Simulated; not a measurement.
# Monolayer H-MoSe2, strain -1 %: surface electronic structure

Wanted: the bands by layer, the work function or ionisation potential, and valence spectra of monolayer H-MoSe2, strain -1 %.

Calculated with an electronic-structure code; DFT, PBEsol, plane-wave PAW, scalar-relativistic; PAW set soft_1.

### Step 1. Set-up

The cell holds 3 atoms: 2 Se and 1 Mo. Its edges and angles: a = 3.259 Å, b = 3.259 Å, c = 18.226 Å, α = 90.0°, β = 90.0°, γ = 120.0°. It derives from MoSe2. How the cell was made: sheets cut from a layered crystal; 1 sheet; biaxial strain (%): -1. Regions: L1, 1 atom (1 Se); L2, 1 atom (1 Mo); L3, 1 atom (1 Se). Vacuum lies along c.

### Step 2. Relaxation

Levels and vacuum steps follow bond lengths, so the atoms are relaxed first. A dispersion term is on.

Input file input.yaml:

```yaml
crystal:
  lattice:
    - [3.2590818741, 0.0, 0.0]
    - [-1.6295409365, 2.8224476953, 0.0]
    - [0.0, 0.0, 18.2255359994]
  atoms:
    - { symbol: Se, position: [0.0, 0.0, 0.588489469] }
    - { symbol: Mo, position: [0.333333333, 0.666666667, 0.499822666] }
    - { symbol: Se, position: [0.0, 0.0, 0.411510531] }
kpoints:
  mp_grid: { grid: [6, 6, 1] }
scf:
  occupations: { method: fermi_dirac, width: 0.02 }
  n_extra_bands: 8
hamiltonian:
  xc: pbesol
  pseudopotentials: { kind: paw, paw: { folder: soft_1 }, xc_functional: pbe }
  dispersion: d3bj
output:
  forces: true
  write_potential: true
  volumetric_format: []
relax:
  f_tol: 0.03
  max_steps: 45
```

On the command line:

```bash
> dft run input.yaml --threads 4 --pin off --max-ram 11264MiB --backend cpu --events-out ev --progress --plain --runs-dir out
```

Numbers of over 12 decimals in the logs are rounded to 6 here.

Log:

```text
scf.n_extra_bands = 8 over 23 filled bands (N_el = 46.0): the run solves 31 bands
Engine: dft, aarch64-unknown-linux-gnu
Pseudopotentials: kind: paw
Pseudopotential: Se, paw, valence charge 16, recommended cutoff 420 eV (normal), soft_1/Se.paw
Pseudopotential: Mo, paw, valence charge 14, recommended cutoff 420 eV (normal), soft_1/Mo.paw
Functional definition: PBEsol
  exchange = pbesol_x
  correlation = pbesol_c
Crystal: 3 atoms, lattice volume = 167.649 Å³
Basis set: ecut = 420 eV, 3349 PW (Γ), exchange–correlation on 48×48×250 points (8 copies of the dense FFT grid, shifted against one another)
Bands: 31, of which v1, the nominal top of the filled ones, is band 23 counted from 1 (22 counted from 0)
Symmetry: 6 space group operations
Space group: P3m1 (ITA 156), of the structure as read, at distance tolerance 5.5e-5 Å
k-points: 7 of 36 (time reversal used)
Non-local potential: Se, projectors of the file, l = 0: 2, l = 1: 2, l = 2: 3, l = 3: 1
Non-local potential: Mo, projectors of the file, l = 0: 3, l = 1: 2, l = 2: 2, l = 3: 1
PAW form: soft (Blöchl's): semilocal exchange-correlation on the pseudo side does not see the compensation charge
PAW frozen core: Se, regenerated for the run's functional, and the local potential with it (the file was generated under x = pbe(κ = 0.804, μ = 0.219515), c = pbe(β = 0.066725))
PAW frozen core: Mo, regenerated for the run's functional, and the local potential with it (the file was generated under x = pbe(κ = 0.804, μ = 0.219515), c = pbe(β = 0.066725))
PAW one-centre angular grid: Se, 590 points (default); XC on 64 Gauss nodes
PAW one-centre angular grid: Mo, 590 points (default); XC on 64 Gauss nodes
Initial density: superposition of atomic densities (neutral atoms: chi_scale 0, normalization atom)
Initial wavefunctions: pseudopotential atomic-orbital guess
Functional: x = pbesol(κ = 0.804, μ = 0.123457), c = pbesol(β = 0.046)
SCF iter   1: F=—  HF=-15749.854827 eV  |F-HF|=—  |Δ(HF+E_count)|=         —  Δρ=4.09e-2  dr2=3.80e0  ethr=3.10e-3  ⟨swp⟩=9.9  Hψ=1101  notcnv=0
preconditioner: auto → none  [insulator: Δε(μ)=1.661 eV  Ē_g=10.848 eV  σ=0.020 eV  W_gap=1.00  n_scr=12 (ndim 8)  ℏωp=12.2 eV  f_vac=0.630  D(μ)=0.00/eV (n_scr^D=0)  ε∞_Penn≈2.3]
SCF iter   2: F=—  HF=-15750.257770 eV  |F-HF|=—  |Δ(HF+E_count)|=   4.03e-1  Δρ=4.72e-2  dr2=1.10e1  ethr=3.10e-3  ⟨swp⟩=4.0  Hψ=549  notcnv=0  defer=25  recentre
SCF iter   3: F=—  HF=-15749.131923 eV  |F-HF|=—  |Δ(HF+E_count)|=    1.13e0  Δρ=2.35e-2  dr2=1.49e0  ethr=3.10e-3  ⟨swp⟩=3.3  Hψ=423  notcnv=0  defer=24
SCF iter   4: F=—  HF=-15748.866300 eV  |F-HF|=—  |Δ(HF+E_count)|=   2.66e-1  Δρ=6.18e-3  dr2=3.22e-2  ethr=3.10e-3  ⟨swp⟩=2.0  Hψ=325  notcnv=0  defer=25
SCF iter   5: F=—  HF=-15748.867002 eV  |F-HF|=—  |Δ(HF+E_count)|=   7.01e-4  Δρ=2.90e-3  dr2=5.30e-2  ethr=7.01e-5  ⟨swp⟩=3.9  Hψ=452  notcnv=0  defer=25
SCF iter   6: F=—  HF=-15748.861739 eV  |F-HF|=—  |Δ(HF+E_count)|=   5.26e-3  Δρ=1.95e-3  dr2=1.12e-2  ethr=7.01e-5  ⟨swp⟩=2.7  Hψ=251  notcnv=0  defer=25
SCF iter   7: F=—  HF=-15748.859672 eV  |F-HF|=—  |Δ(HF+E_count)|=   2.07e-3  Δρ=3.01e-4  dr2=1.09e-4  ethr=2.44e-5  ⟨swp⟩=2.0  Hψ=291  notcnv=0  defer=25
SCF iter   8: F=-15748.859688 eV  HF=-15748.859694 eV  |F-HF|=5.27e-6  |Δ(HF+E_count)|=   2.12e-5  Δρ=6.49e-5  dr2=7.45e-6  ethr=4.89e-8  ⟨swp⟩=11.3  Hψ=1787  notcnv=0
SCF 1 converged in 8 iterations: F = -15748.859688 eV  dr2 = 7.45e-6
  greatest PAW one-centre occupation: 1.000 electrons in one spin orbital (limit 2), on the Se atom at site 2 (counted from 0), in its partial waves of l = 2
relax step   1: F+E_penalty+E_count = -15748.85968835 eV  Δ(F+E_penalty+E_count) = +0.000e0 eV  max|allowed force component| = 9.683e-1 eV/Å  Δτ_max = 0.0000 Å  (8 SCF iters, dr2 threshold 2.25e-5 eV, accepted)
Initial density: handed on by an earlier stage of this run
Initial wavefunctions: those handed on with the density
iter 1 solved again at ethr=1.46e-4 eV; its pass at ethr=3.10e-3 eV (dr2=6.74e-2 eV) is discarded
SCF iter   1: F=—  HF=-15748.880660 eV  |F-HF|=—  |Δ(HF+E_count)|=         —  Δρ=4.92e-3  dr2=6.20e-2  ethr=1.46e-4  ⟨swp⟩=1.9  Hψ=844  notcnv=0  defer=25
preconditioner: auto → none  [insulator: Δε(μ)=1.447 eV  Ē_g=9.943 eV  σ=0.020 eV  W_gap=1.00  n_scr=12 (ndim 8)  ℏωp=12.2 eV  f_vac=0.627  D(μ)=0.00/eV (n_scr^D=0)  ε∞_Penn≈2.5]
SCF iter   2: F=—  HF=-15748.914081 eV  |F-HF|=—  |Δ(HF+E_count)|=   3.34e-2  Δρ=8.08e-3  dr2=3.77e-1  ethr=1.35e-4  ⟨swp⟩=3.0  Hψ=337  notcnv=0  defer=25  recentre
SCF iter   3: F=—  HF=-15748.872759 eV  |F-HF|=—  |Δ(HF+E_count)|=   4.13e-2  Δρ=2.83e-3  dr2=1.95e-2  ethr=1.35e-4  ⟨swp⟩=3.0  Hψ=372  notcnv=0  defer=25
SCF iter   4: F=—  HF=-15748.869860 eV  |F-HF|=—  |Δ(HF+E_count)|=   2.90e-3  Δρ=6.48e-4  dr2=5.32e-4  ethr=4.24e-5  ⟨swp⟩=2.0  Hψ=265  notcnv=0  defer=25
SCF iter   5: F=—  HF=-15748.870108 eV  |F-HF|=—  |Δ(HF+E_count)|=   2.48e-4  Δρ=4.76e-4  dr2=2.46e-3  ethr=1.16e-6  ⟨swp⟩=3.1  Hψ=323  notcnv=0  defer=25
SCF iter   6: F=—  HF=-15748.869898 eV  |F-HF|=—  |Δ(HF+E_count)|=   2.09e-4  Δρ=1.69e-4  dr2=4.10e-5  ethr=1.16e-6  ⟨swp⟩=2.0  Hψ=263  notcnv=0  defer=25
SCF iter   7: F=-15748.869902 eV  HF=-15748.869902 eV  |F-HF|=5.96e-8  |Δ(HF+E_count)|=   3.38e-6  Δρ=3.95e-5  dr2=8.10e-7  ethr=8.92e-8  ⟨swp⟩=12.4  Hψ=1859  notcnv=0
SCF 2 converged in 7 iterations: F = -15748.869902 eV  dr2 = 8.10e-7
  greatest PAW one-centre occupation: 1.000 electrons in one spin orbital (limit 2), on the Se atom at site 0 (counted from 0), in its partial waves of l = 2
relax step   2: F+E_penalty+E_count = -15748.86990174 eV  Δ(F+E_penalty+E_count) = -1.021e-2 eV  max|allowed force component| = 7.595e-1 eV/Å  Δτ_max = 0.0970 Å  (7 SCF iters, dr2 threshold 5.86e-5 eV, accepted)
SCF iter   1: F=—  HF=-15748.907445 eV  |F-HF|=—  |Δ(HF+E_count)|=         —  Δρ=2.42e-3  dr2=1.50e-2  ethr=3.44e-4  ⟨swp⟩=4.4  Hψ=529  notcnv=0  defer=25
preconditioner: auto → none  [insulator: Δε(μ)=1.582 eV  Ē_g=10.082 eV  σ=0.020 eV  W_gap=1.00  n_scr=12 (ndim 8)  ℏωp=12.2 eV  f_vac=0.634  D(μ)=0.00/eV (n_scr^D=0)  ε∞_Penn≈2.5]
SCF iter   2: F=—  HF=-15748.913718 eV  |F-HF|=—  |Δ(HF+E_count)|=   6.27e-3  Δρ=3.64e-3  dr2=7.38e-2  ethr=3.25e-5  ⟨swp⟩=3.0  Hψ=413  notcnv=0  defer=25
SCF iter   3: F=—  HF=-15748.904890 eV  |F-HF|=—  |Δ(HF+E_count)|=   8.83e-3  Δρ=9.69e-4  dr2=4.39e-3  ethr=3.25e-5  ⟨swp⟩=3.0  Hψ=299  notcnv=0  defer=25
SCF iter   4: F=—  HF=-15748.904387 eV  |F-HF|=—  |Δ(HF+E_count)|=   5.03e-4  Δρ=2.90e-4  dr2=1.61e-4  ethr=9.53e-6  ⟨swp⟩=2.0  Hψ=254  notcnv=0  defer=25
SCF iter   5: F=—  HF=-15748.904482 eV  |F-HF|=—  |Δ(HF+E_count)|=   9.50e-5  Δρ=2.50e-4  dr2=1.02e-3  ethr=3.50e-7  ⟨swp⟩=2.9  Hψ=297  notcnv=0  defer=25
SCF iter   6: F=—  HF=-15748.904377 eV  |F-HF|=—  |Δ(HF+E_count)|=   1.05e-4  Δρ=7.96e-5  dr2=7.15e-6  ethr=3.50e-7  ⟨swp⟩=2.0  Hψ=247  notcnv=0  defer=25
SCF iter   7: F=-15748.904377 eV  HF=-15748.904377 eV  |F-HF|=1.84e-9  |Δ(HF+E_count)|=   2.51e-7  Δρ=1.55e-5  dr2=1.21e-7  ethr=1.55e-8  ⟨swp⟩=12.0  Hψ=1808  notcnv=0
SCF 3 converged in 7 iterations: F = -15748.904377 eV  dr2 = 1.21e-7
relax step   3: F+E_penalty+E_count = -15748.90437739 eV  Δ(F+E_penalty+E_count) = -3.448e-2 eV  max|allowed force component| = 5.012e-2 eV/Å  Δτ_max = 0.0489 Å  (7 SCF iters, dr2 threshold 3.61e-5 eV, accepted)
SCF iter   1: F=—  HF=-15748.904606 eV  |F-HF|=—  |Δ(HF+E_count)|=         —  Δρ=1.33e-4  dr2=4.36e-5  ethr=9.24e-7  ⟨swp⟩=2.3  Hψ=414  notcnv=0  defer=25
preconditioner: auto → none  [insulator: Δε(μ)=1.607 eV  Ē_g=10.084 eV  σ=0.020 eV  W_gap=1.00  n_scr=12 (ndim 8)  ℏωp=12.2 eV  f_vac=0.633  D(μ)=0.00/eV (n_scr^D=0)  ε∞_Penn≈2.5]
SCF iter   2: F=—  HF=-15748.904520 eV  |F-HF|=—  |Δ(HF+E_count)|=   8.57e-5  Δρ=1.97e-4  dr2=2.21e-4  ethr=9.47e-8  ⟨swp⟩=2.1  Hψ=353  notcnv=0  defer=25
SCF iter   3: F=—  HF=-15748.904494 eV  |F-HF|=—  |Δ(HF+E_count)|=   2.60e-5  Δρ=5.29e-5  dr2=1.41e-5  ethr=9.47e-8  ⟨swp⟩=2.0  Hψ=242  notcnv=0  defer=25
SCF iter   4: F=—  HF=-15748.904493 eV  |F-HF|=—  |Δ(HF+E_count)|=   1.37e-6  Δρ=1.97e-5  dr2=3.18e-6  ethr=3.06e-8  ⟨swp⟩=2.0  Hψ=221  notcnv=0  defer=25
SCF iter   5: F=—  HF=-15748.904492 eV  |F-HF|=—  |Δ(HF+E_count)|=   2.17e-7  Δρ=1.26e-5  dr2=1.33e-6  ethr=6.92e-9  ⟨swp⟩=2.0  Hψ=234  notcnv=0  defer=25
SCF iter   6: F=—  HF=-15748.904492 eV  |F-HF|=—  |Δ(HF+E_count)|=   1.05e-7  Δρ=6.76e-6  dr2=2.16e-7  ethr=2.89e-9  ⟨swp⟩=1.7  Hψ=210  notcnv=0  defer=25
SCF iter   7: F=-15748.904492 eV  HF=-15748.904492 eV  |F-HF|=1.56e-8  |Δ(HF+E_count)|=   1.30e-8  Δρ=1.98e-6  dr2=1.80e-8  ethr=2.17e-10  ⟨swp⟩=10.0  Hψ=1286  notcnv=0
SCF 4 converged in 7 iterations: F = -15748.904492 eV  dr2 = 1.80e-8
relax step   4: F+E_penalty+E_count = -15748.90449222 eV  Δ(F+E_penalty+E_count) = -1.148e-4 eV  max|allowed force component| = 1.715e-3 eV/Å  Δτ_max = 0.0027 Å  (7 SCF iters, accepted)
NSCF: frozen V_eff on 7 k-points
the band table was solved once a step of the walk had ended and its energy, with any forces and stress, was formed, with the checks that follow a solve (1413 applications of the Hamiltonian). They found nothing against the state; the energy, forces and stress were not computed again (output.eigenvalues in the input reference)
SCF converged after 7 iterations
Free energy (F): -15748.904492 eV
Harris-Foulkes:  -15748.904492 eV  (|F-HF|=1.56e-8)
Internal energy: -15748.904492 eV  (E = F + TS)
E sigma→0 (E₀):  -15748.904492 eV
Fermi energy:    1.564607 eV
--- Per-component energies (eV) ---
  E_band       = -1332.803564
  E_kinetic    = 645.683752
  E_local      = -38622.786097  (includes V_loc(G=0)·N_el)
  E_nonlocal   = -554.841732
  E_hartree    = 19069.715731
  E_xc         = -345.220809
  E_vxc        = -400.985932  (∫ρ·V_xc dr)
  E_paw        = -7326.982268  (= ΣΔE_a)
  E_vpaw       = -539.301218  (= ΣTr[D̂ρ^β])
  E_aug_tail   = -0.000706  (compensation charges beyond the density's cutoff)
  E_ewald      = 11384.162525
  E_disp       = -0.861090  (pairwise vdW)
  E_core_change = 2.226204  (= ΣΔE_core)
  E_smearing   = -0.000000  (= −TS)
  E_closure    = 0.000000  (closes the sum)
  Σ components = -15748.904492   (vs F -15748.904492, Δ=0.00e0)
--- Forces (eV/Å), atoms counted from 1 ---
  atom   1  Se     0.00000000     0.00000000    -0.00110313
  atom   2  Mo    -0.00000000     0.00000000     0.00172850
  atom   3  Se     0.00000000    -0.00000000    -0.00058628
  max |Σ_I F_I| component: 3.91e-5 eV/Å
--- Band table (eV; the first three rows and the last of 7) ---
  k-point 0: bands = [... 19 lower, -1.1924, -0.3428, -0.3428, 0.3974, 3.7860, 3.7860, 4.0482, 4.0482, ... 4 higher]
  k-point 1: bands = [... 19 lower, -0.9899, -0.8979, -0.2552, 0.2355, 2.8963, 3.1988, 3.5268, 4.2735, ... 4 higher]
  k-point 2: bands = [... 19 lower, -1.7119, -0.9572, -0.3046, -0.1786, 2.7492, 2.8941, 3.8781, 4.8256, ... 4 higher]
  k-point 6: bands = [... 19 lower, -2.6697, -2.2866, -1.4169, 0.7683, 2.3740, 3.3388, 4.0154, 5.4010, ... 4 higher]
--- Relaxed structure (4 steps of the walk, 4 accepted, 0 SCFs on fresh bases) ---
  F+E_penalty+E_count = -15748.90449222 eV   max|allowed force component| = 1.715e-3 eV/Å
  atoms:
    - { symbol: Se, position: [-2.43523355776721e-17, -1.2655098580915785e-17, 0.591162] }
    - { symbol: Mo, position: [0.333333, 0.666667, 0.499939] }
    - { symbol: Se, position: [-2.500477618128005e-17, -1.2002657977087625e-17, 0.408722] }
```

Elapsed: 3.5 s, on 4 threads of Arm Neoverse V1, shared host; peak memory 0.46 GiB; 13 s of CPU time.

Step by step:

| step | energy less that of the first step (eV) | largest force component (eV/Å) |
| --- | --- | --- |
| 1 | 0.0000 | 0.9683 |
| 2 | -0.0102 | 0.7595 |
| 3 | -0.0447 | 0.0501 |
| 4 | -0.0448 | 0.0017 |

Forces are held to the 6 operations that the run works with; a distortion that breaks them can't arise in this run.

The atoms that moved most (Å):

| atom | dx | dy | dz | length |
| --- | --- | --- | --- | --- |
| Se3 | 0.000 | 0.000 | -0.051 | 0.051 |
| Se1 | 0.000 | 0.000 | 0.049 | 0.049 |

Final coordinates:

```cif
data_structure
_symmetry_space_group_name_H-M 'P 1'
_symmetry_Int_Tables_number 1
_cell_length_a 3.2591
_cell_length_b 3.2591
_cell_length_c 18.2255
_cell_angle_alpha 90.000
_cell_angle_beta 90.000
_cell_angle_gamma 120.000
_cell_volume 167.65
loop_
_atom_site_label
_atom_site_type_symbol
_atom_site_fract_x
_atom_site_fract_y
_atom_site_fract_z
_atom_site_occupancy
Se1 Se 0.00000 0.00000 0.59116 1
Mo2 Mo 0.33333 0.66667 0.49994 1
Se3 Se 0.00000 0.00000 0.40872 1
```

A gap read on the k-mesh alone can miss the band edges.

Numbers from this step:

```yaml
free_energy: -15748.9045 eV
fermi_energy: 1.565 eV
symmetry_operations: 6
gap_on_the_k_mesh: 1.606 eV
ionisation_potential_upper_face: 5.347 eV
upper_vacuum_level_less_the_lowest_empty_level_kohn_sham_affinity: 3.741 eV
ionisation_potential_lower_face: 5.347 eV
```

The relaxation ends 15 meV an atom lower, with a largest force component of 0.0017 eV/Å.

### Step 3. Bands by layer

The main run: bands along the zone's path, the projected DOS and the planar potential.

Input file input.yaml:

```yaml
crystal:
  lattice:
    - [3.2590818737, -3.0e-10, 0.0]
    - [-1.6295409366, 2.8224476958, 0.0]
    - [0.0, 0.0, 18.2255359994]
  atoms:
    - { symbol: Se, position: [0.0, 0.0, 0.5911616637] }
    - { symbol: Mo, position: [0.3333333333, 0.6666666667, 0.499938716] }
    - { symbol: Se, position: [0.0, 0.0, 0.4087222863] }
kpoints:
  mp_grid: { grid: [12, 12, 1] }
scf:
  occupations: { method: fermi_dirac, width: 0.02 }
  n_extra_bands: 8
hamiltonian:
  xc: pbesol
  pseudopotentials: { kind: paw, paw: { folder: soft_1 }, xc_functional: pbe }
output:
  forces: true
  write_potential: true
  volumetric_format: []
  dos:
    projected: true
    de: 0.05
    e_range: [-30, 12]
    method: { smearing: { sigma: 0.12, scheme: gaussian } }
  eigenstates:
    kpoints:
      - [0.33333333, 0.33333333, 0.0]
      - [0.31666667, 0.31666667, 0.0]
      - [0.3, 0.3, 0.0]
      - [0.28333333, 0.28333333, 0.0]
      - [0.26666667, 0.26666667, 0.0]
      - [0.25, 0.25, 0.0]
      # [... 40 more points ...]
      - [0.36666667, 0.26666667, 0.0]
      - [0.35, 0.3, 0.0]
    e_range: [-8.0, 6.0]
    unfold:
      supercell_matrix: [[1, 0, 0], [0, 1, 0], [0, 0, 1]]
      layers:
        axis: 3
        edges: [0.18925, 0.431527, 0.467021, 0.532863, 0.568447, 0.810634]
```

Log:

```text
Warning: the atoms were moved onto the symmetric positions of the space group found under crystal.symmetry.tolerance 1.0e-5 (fractional; no operation is sought that the atoms, as they stand in a round, miss by more than twice it, and no atom is moved by as much as it), and the run uses the moved positions. Before a round's move an operation carried an atom to 7.92e-5 Å from where it should land, the largest such dist [...]
[...]
Crystal: 3 atoms, lattice volume = 167.649 Å³
Basis set: ecut = 420 eV, 3349 PW (Γ), exchange–correlation on 48×48×250 points (8 copies of the dense FFT grid, shifted against one another)
Bands: 31, of which v1, the nominal top of the filled ones, is band 23 counted from 1 (22 counted from 0)
Symmetry: 12 space group operations
[...]
k-points: 19 of 144 (time reversal used)
[...]
SCF iter   1: F=—  HF=-15749.094380 eV  |F-HF|=—  |Δ(HF+E_count)|=         —  Δρ=4.18e-2  dr2=4.11e0  ethr=3.10e-3  ⟨swp⟩=9.6  Hψ=3017  notcnv=0
[...]
SCF iter   9: F=-15748.044691 eV  HF=-15748.044691 eV  |F-HF|=2.08e-8  |Δ(HF+E_count)|=   9.29e-8  Δρ=5.98e-6  dr2=3.30e-8  ethr=2.17e-10  ⟨swp⟩=18.1  Hψ=5038  notcnv=0
SCF 1 converged in 9 iterations: F = -15748.044691 eV  dr2 = 3.30e-8
[...]
NSCF: frozen V_eff on 48 k-points
SCF converged after 9 iterations
Free energy (F): -15748.044691 eV
[...]
Internal energy: -15748.044691 eV  (E = F + TS)
E sigma→0 (E₀):  -15748.044691 eV
Fermi energy:    1.563467 eV
[...]
--- Forces (eV/Å), atoms counted from 1 ---
  atom   1  Se    -0.00000000     0.00000000     0.06060189
  atom   2  Mo     0.00000000    -0.00000000     0.00000000
  atom   3  Se    -0.00000000     0.00000000    -0.06060189
  max |Σ_I F_I| component: 9.25e-18 eV/Å
--- Band table (eV; the first three rows and the last of 19) ---
  k-point 0: bands = [... 19 lower, -1.1929, -0.3430, -0.3430, 0.3973, 3.7855, 3.7855, 4.0472, 4.0472, ... 4 higher]
  k-point 1: bands = [... 19 lower, -1.2774, -0.5078, -0.2125, 0.3766, 3.4906, 3.5815, 3.8910, 3.9368, ... 4 higher]
  k-point 2: bands = [... 19 lower, -0.9912, -0.8981, -0.2556, 0.2352, 2.8953, 3.1985, 3.5257, 4.2731, ... 4 higher]
  k-point 18: bands = [... 19 lower, -2.6706, -2.2869, -1.4174, 0.7666, 2.3740, 3.3383, 4.0138, 5.4008, ... 4 higher]
```

Run time: 8.4 s. Hardware: 4 threads; peak memory 0.53 GiB; 32 s of CPU time.

This step gave:

```yaml
free_energy: -15748.0447 eV
fermi_energy: 1.563 eV
symmetry_operations: 12
gap_on_the_k_mesh: 1.607 eV
zero_of_energy: valence-band maximum
share_of_occupied_states_in_no_projected_shell: 0.0095 of the occupied states in the window
ionisation_potential_upper_face: 5.349 eV
upper_vacuum_level_less_the_lowest_empty_level_kohn_sham_affinity: 3.742 eV
ionisation_potential_lower_face: 5.349 eV
```

A(k,E), total over k along the path and E. Zero: valence-band maximum.

Values in eV⁻¹, 12 rows by 16 columns, each cell a mean:
```
0.37 0.51 0.82 0.91 0.89 0.55 0.73 0.55 0.71 0.94 1.00 1.39 1.60 1.61 0.74 0.38
1.55 1.65 1.16 0.70 1.13 2.82 3.22 3.24 1.99 1.28 1.06 0.70 0.72 1.03 1.76 1.55
1.03 1.21 1.65 2.07 1.93 0.75 0.24 0.36 1.33 1.68 1.76 1.67 1.44 1.24 1.04 1.02
0.34 0.18 0.25 0.35 0.20 0.14 0.12 0.13 0.16 0.20 0.18 0.16 0.15 0.15 0.18 0.34
0.89 0.61 0.25 0.22 0.31 0.52 0.60 0.57 0.38 0.19 0.16 0.23 0.33 0.59 0.80 0.90
0.19 0.53 1.25 1.80 1.80 1.85 2.16 2.06 1.78 1.70 1.77 1.76 1.68 0.87 0.31 0.18
0.77 0.96 1.02 1.11 1.61 2.04 2.47 2.19 1.95 1.97 1.36 1.09 1.00 1.51 1.06 0.76
1.20 1.22 1.09 1.10 1.68 1.61 0.84 1.23 1.70 0.71 0.90 1.04 1.05 1.04 1.60 1.26
1.83 1.83 1.86 1.87 0.77 0.15 0.11 0.12 0.37 1.55 1.40 0.97 0.95 1.03 1.30 1.77
1.42 1.32 1.41 1.01 0.65 0.17 0.10 0.12 0.36 0.90 1.17 1.09 0.94 0.87 0.81 1.38
0.88 0.74 0.34 0.15 0.41 0.84 0.87 0.87 0.67 0.23 0.47 0.96 1.03 1.15 1.28 0.92
0.07 0.07 0.05 0.04 0.04 0.06 0.09 0.08 0.05 0.04 0.05 0.12 0.24 0.17 0.09 0.08
```
Columns: k along the path (Å⁻¹) from 0 to 3.04; rows upwards: E (eV) from -6.90 to 4.28.

A(k,E), top over k along the path and E. Zero: valence-band maximum.

Ten even steps from '0' (0.01 eV⁻¹) to '9' (1.36 eV⁻¹), each cell a mean:
```
000112210000000001122222211000
000000012212321222101122221000
111000001369997410111000002211
222222223552124544210000000122
000111233200000132232100000000
000011210000000000000000000000
000000000000000000000000000000
000000000000000000000000000000
000000000000000000000000000000
000111123221112221001233210000
000013332233333333333211200000
001221221211111223432111131000
222112102124443111212222234322
111220121321002310011111112211
455422232100000032000001122554
244334420000000002421111112232
310022100000000000143211111123
321322210000000001112321111123
344320001110001111012122223543
000000000011111000000222222100
000000000000000000000001100000
000000000000000000000000000000
```
Columns: k along the path (Å⁻¹) from 0 to 3.04; rows upwards: E (eV) from -6.90 to 4.28.

A(k,E), middle over k along the path and E. Zero: valence-band maximum.

Ten even steps from '0' (0.01 eV⁻¹) to '9' (1.65 eV⁻¹), each cell a mean:
```
001222210000000001122233323100
210000012211211122111222331112
454210001257675311132111114654
336887555541113556422345565333
124444455200000134578987765421
432123320000000001111111111244
000000000000000000000000000000
100000000000000000000000000001
553100000011111000000000013455
013444333332223332111233222110
000012221135653213665422200000
000110234432223464211100010000
111002113469997422211111112111
000110122452224510012211101100
122212224200000242000011111221
233333331000000013311111122222
110011100000000000122222211111
000112221000000002211100000000
112111012211001221111000001211
000000000012322100000110110000
000000000000000000000000000000
000000000000000000000000000000
```
Columns: k along the path (Å⁻¹) from 0 to 3.04; rows upwards: E (eV) from -6.90 to 4.28.

(Continued in part 2 of 2.)

[Logs are printed without paths, hosts, clocks, repeated set-up lines and the standing remarks that a program may print on its own settings, such as how far it seeks lower states.]

[Hosts, paths, dates, database ids (printed as entryN), source tags and the programs' standing remarks are cut or masked in the printed files.]

[Maps of the electrostatic potential energy from the program leave out the sawtooth potential of an applied field or a dipole correction, so their vacuum need not be flat; work functions include it.]
